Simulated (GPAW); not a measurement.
# Calculated records

Optical response of LiBr. The structure is cubic, space group Fm-3m (No. 225). Conventional cell: a = 5.501 Å, b = 5.501 Å, c = 5.501 Å, α = 90.00°, β = 90.00°, γ = 90.00°. Nearest to Br lie 6 Li at 2.75 Å. Nearest to Li lie 6 Br at 2.75 Å. Farther neighbours and most contacts between anions are not listed. The calculation used DFT, PBE, plane-wave PAW (GPAW data sets), scalar-relativistic, RPA, optical limit (and 2 further levels or steps) in GPAW 26.7.0, with response mesh 11×11×11, line width 0.15 eV, local field cutoff 50 eV, cutoff 500 eV, RPA kernel in one of its runs. The electronic dielectric constant ε∞, mean over x, y and z (by symmetry where fewer were run) (RPA) is 3.14 and the main peak of Im epsilon, first axis is 7.78 eV. It took 3 runs, 94 s in all on 1 thread of Arm Neoverse V1, shared host (the runs of this entry). At this level (PBE, RPA) LiBr has ε∞ = 3.14 and n = 1.78 at 1550 nm, and Im ε peaks at 7.8 eV. On the mesh the gap is 4.93 eV and the least direct gap 4.94 eV. Excitons and phonon-assisted transitions are missing; PBE gaps are as a rule too small, which pulls the onset down and ε∞ up. Distinct maxima of Im ε, read by a parabola through the highest points, lie at 6.57 eV (4.1), 7.03 eV (4.6), 7.78 eV (5.9) and 8.90 eV (4.1).

```xyz
2
Lattice="0.0000 2.7506 2.7506 2.7506 0.0000 2.7506 2.7506 2.7506 0.0000" Properties=species:S:1:pos:R:3 pbc="T T T"
Br    2.7506    2.7506    2.7506
Li    0.0000    0.0000    0.0000
```

[Machine, clock and banner lines and Python warnings are left out of the logs.]

[Logs are printed without paths, hosts, clocks, repeated set-up lines and the standing remarks that a program may print on its own settings, such as how far it seeks lower states.]

[Hosts, paths, dates, database ids (printed as entryN), source tags and the programs' standing remarks are cut or masked in the printed files.]
